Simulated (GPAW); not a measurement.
Computed results, one entry a study.

## K2S: optical spectrum from first principles

The structure is cubic, space group Fm-3m (No. 225). The conventional cell has a = 7.391 Å, b = 7.391 Å, c = 7.391 Å, α = 90.00°, β = 90.00°, γ = 90.00°. Nearest to K lie 4 S at 3.20 Å. Nearest to S lie 8 K at 3.20 Å. Farther neighbours and most contacts between anions are not listed.

```
K S
1.0
     0.00000    3.69550    3.69550
     3.69550    0.00000    3.69550
     3.69550    3.69550    0.00000
K S
2 1
Direct
  0.75000 0.75000 0.75000
  0.25000 0.25000 0.25000
  0.00000 0.00000 0.00000
```

| Property | Result |
| --- | --- |
| method | DFT, PBE, plane-wave PAW (GPAW data sets), scalar-relativistic, RPA, optical limit (and 1 further level or step) |
| program | GPAW 26.7.0 |
| settings of one run | response mesh 7×7×7, line width 0.15 eV, local field cutoff 50 eV, cutoff 500 eV, RPA kernel |
| cost | 2 runs, 1.7 min in all on 1 thread of Arm Neoverse V1, shared host (the runs of this entry) |
| notes | Excitons and phonon-assisted transitions are missing; PBE gaps are as a rule too small, which pulls the onset down and ε∞ up. Distinct maxima of Im ε, read by a parabola through the highest points, lie at 4.29 eV (2.4), 5.60 eV (2.8), 8.64 eV (2.6) and 8.96 eV (2.6). |
| electronic dielectric constant ε∞, mean over x, y and z (by symmetry where fewer were run) (RPA) | 2.83 |
| main peak of Im epsilon, first axis | 5.60 eV |
| centre of weight of the strongest loss peak in the window, first axis | 10.2 eV |

At this level (PBE, RPA) K2S has ε∞ = 2.83 and n = 1.69 at 1550 nm, and Im ε peaks at 5.6 eV. On the mesh the gap is 2.40 eV and the least direct gap 2.60 eV, so on this mesh the band edges lie at different points.

[Machine, clock and banner lines and Python warnings are left out of the logs.]

[Logs are printed without paths, hosts, clocks, repeated set-up lines and the standing remarks that a program may print on its own settings, such as how far it seeks lower states.]

[Hosts, paths, dates, database ids (printed as entryN), source tags and the programs' standing remarks are cut or masked in the printed files.]
